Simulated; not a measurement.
# Optical spectrum of Ba2HgN2 (model structure), level by level, part 2 of 2

How far do the settings move the optical read-outs of Ba2HgN2 (model structure)? The structure is a model built here, which may or may not match a known phase. It was built so: All Zn replaced by Hg in the I4/mmm structure of Ba2ZnN2.

DFT, PBE, plane-wave PAW, default files, scalar-relativistic, independent-particle optical response without local fields.

So far, electronic dielectric constant ε∞, mean over x, y and z (by symmetry where fewer were run): step 3 (spectrum) 9.87.

## 6. All-electron LAPW

The same functional with all electrons and no frozen core.

This step: DFT, PBE, all-electron LAPW, scalar-relativistic, independent-particle optical response without local fields.

Input file input.yaml:

```yaml
crystal:
  lattice:
    - [-2.1135320342, 2.1135320342, 6.8333280078]
    - [2.1135320342, -2.1135320342, 6.8333280078]
    - [2.1135320342, 2.1135320342, -6.8333280078]
  atoms:
    - { symbol: Hg, position: [0.0, 0.0, 0.0] }
    - { symbol: Ba, position: [0.660778595, 0.660778595, 0.0] }
    - { symbol: Ba, position: [0.339221405, 0.339221405, 0.0] }
    - { symbol: "N", position: [0.8486644498, 0.8486644498, 0.0] }
    - { symbol: "N", position: [0.1513355502, 0.1513355502, 0.0] }
kpoints:
  mp_grid: { grid: [8, 8, 8] }
scf:
  occupations: { method: gaussian, width: 0.02 }
hamiltonian:
  xc: pbe
  pseudopotentials: { kind: all_electron, lapw: {} }
output:
  optics:
    e_range: [0, 22]
    de: 0.05
    sigma: 0.1
    nscf_kmesh: { grid: [12, 12, 12] }
    bands: { spectra_wanted_up_to: 22 }
```

Started as:

```sh
dft run input.yaml --threads 4 --pin off --max-ram 8192MiB --backend cpu --events-out ev --progress --plain --runs-dir out
```

Numbers of over 12 decimals in the logs are rounded to 6 here.

Log:

```text
[...]
Crystal: 5 atoms, lattice volume = 122.098 Å³
Basis set: ecut = 457.729218 eV, 2751 PW (Γ), FFT grids on a1+a3, a2+a3, a3, exchange–correlation at level 2
Bands: 72, of which v1, the nominal top of the filled ones, is band 60 counted from 1 (59 counted from 0)
[...]
k-points: 59 of 512
[...]
SCF 1 converged in 14 iterations: F = -979556.209804 eV  dr2 = 7.01e-14
[...]
SCF converged after 14 iterations
Free energy (F): -979556.209804 eV
[...]
Fermi energy:    12.157936 eV
[...]
(head of the table of spectra)
# eps_inf(xx yy zz) = 6.111121 6.111121 17.303481
# eps_inf_bands = summed_not_served
# eps_inf_summed_bands(xx yy zz) = 6.111121 6.111121 17.303481
# eps_inf_relative_error = 0.0073
# f_sum_n_eff(xx yy zz) = 58.612774 58.612774 59.003302 of n_electrons = 120.000000
# n_bands = 137
# n_bands_set_by = photon_energy
# valid_up_to_ev = 31.036500
# evaluated_top_ev = 408.900000
```

Wall time 2.7 min (4 threads of Intel Xeon 6975P-C (Granite Rapids), shared host); peak memory 3.8 GiB; 10 min of CPU time.

Numbers from this step:

| Quantity | Value |
| --- | --- |
| electronic dielectric constant ε∞, mean over x, y and z (by symmetry where fewer were run) | 9.842 |
| least direct gap on the mesh | 0.3998 eV |
| bands summed | 137 |
| spectra valid up to | 31.04 eV |
| electrons in the f-sum | 58.61 |

The sum runs over mesh points 0.18 Å⁻¹ apart with no interpolation, so peaks are partly noise of the mesh and static values carry its error.

The Im ε, E ∥ x or y has structure finer than the step of the table below, so its rows give means over 0.5 eV, whole bins alone (the curve runs from 0 to 22 eV). Peaks (eV: height): base run 5.15: 7.76, 17.30: 3.24; all-electron LAPW 1.65: 2.40, 3.55: 3.16, 5.15: 7.69, 6.70: 5.01, 7.80: 5.09, 17.35: 3.28.

The runs together, line E ∥ x or y. Table of Im ε, E ∥ x or y by photon energy; means over each step:

```
photon energy (eV)  base run  all-electron LAPW
               0.5    0.0282             0.0288
               1.0     0.202              0.212
               1.5      1.47               1.54
               2.0      1.79               1.75
               2.5      2.28               2.26
               3.0      2.24               2.25
               3.5      2.75               2.76
               4.0      3.44               3.54
               4.5      4.68               4.55
               5.0      6.86               6.85
               5.5      6.47               6.47
               6.0      4.90               5.03
               6.5      4.60               4.46
               7.0      4.38               4.45
               7.5      4.62               4.59
               8.0      4.29               4.25
               8.5      2.77               2.80
               9.0      1.89               1.91
               9.5      1.61               1.58
              10.0      1.36               1.37
              10.5      1.25               1.24
              11.0     0.935              0.953
              11.5     0.833              0.823
              12.0     0.905              0.902
              12.5      1.08               1.08
              13.0      1.15               1.14
              13.5      1.32               1.32
              14.0      1.50               1.52
              14.5      1.80               1.78
              15.0      1.97               1.96
              15.5      2.04               2.04
              16.0      2.26               2.25
              16.5      2.07               2.05
              17.0      2.83               2.85
              17.5      2.58               2.60
              18.0      2.09               2.09
              18.5      2.27               2.26
              19.0      2.00               2.01
              19.5      1.63               1.64
              20.0      1.38               1.36
              20.5      1.31               1.32
              21.0      1.45               1.47
              21.5      1.06               1.05
```

ε∞ goes from 9.87 to 9.84 and the least direct gap stays at 0.400 eV, at 2.4 times the base run's time. This run lacks the estimate for the higher bands; the summed bands alone gave 9.80 in the other. Part of this change is the error of a sum at mesh points without interpolation, not the method.

## 7. Cost and result

Times are for 4 threads of Intel Xeon 6975P-C (Granite Rapids), shared host. The series side by side:

```
no.                                                 run  least direct gap on the mesh (eV)  electronic dielectric constant ε∞, mean over x, y and z (by symmetry where fewer were run)     time  memory (GiB)
  1                                            spectrum                             0.3996                                                                                       9.865     65 s           5.1
  2  sum at the mesh points, 11×11×11 (k not converged)                             0.4578                                                                                       9.865     24 s           1.6
  3                               norm-conserving files                             0.4004                                                                                       9.887  6.2 min           6.4
  4                 all-electron LAPW (k not converged)                             0.3998                                                                                       9.842  2.7 min           3.8
```

## 8. What came out

- electronic dielectric constant ε∞, mean over x, y and z (by symmetry where fewer were run) (independent particles): 9.87
- absorption onset, first axis (α over 10⁴ cm⁻¹, or the direct gap if that lies higher): 1.25 eV
- main peak of Im epsilon, first axis: 5.13 eV
- photocurrent from vertical transitions in a film 500 nm thick on a perfect mirror (two passes), AM1.5G, no front reflection, all carriers collected: 44.0 mA/cm²

What this shows: ε∞ changes by under 1 % in “all-electron LAPW, against the summed bands alone”, “norm-conserving files” and “sum at the mesh points, 11×11×11”. The absorption coefficient passes 10⁴ cm⁻¹ only at 1.25 eV, 0.85 eV above the least direct gap: the lowest transitions are weak or forbidden for this polarisation, or few states take part. Across the runs of step 7 the least direct gap on the mesh runs from 0.400 eV (spectrum) to 0.458 eV (sum at the mesh points, 11×11×11 (k not converged)), while the wall time spans a factor of 15. Excitons and phonon-assisted transitions are missing, and so are local fields; PBE gaps are as a rule too small, which pulls the onset down and ε∞ up, while the missing spin-orbit coupling works the other way with such heavy atoms. In the base run ε includes the program's bounded estimate of what the bands above those summed add. Spin-orbit coupling is left out although heavy atoms are present.

[Logs are printed without paths, hosts, clocks, repeated set-up lines and the standing remarks that a program may print on its own settings, such as how far it seeks lower states.]

[Hosts, paths, dates, database ids (printed as entryN), source tags and the programs' standing remarks are cut or masked in the printed files.]
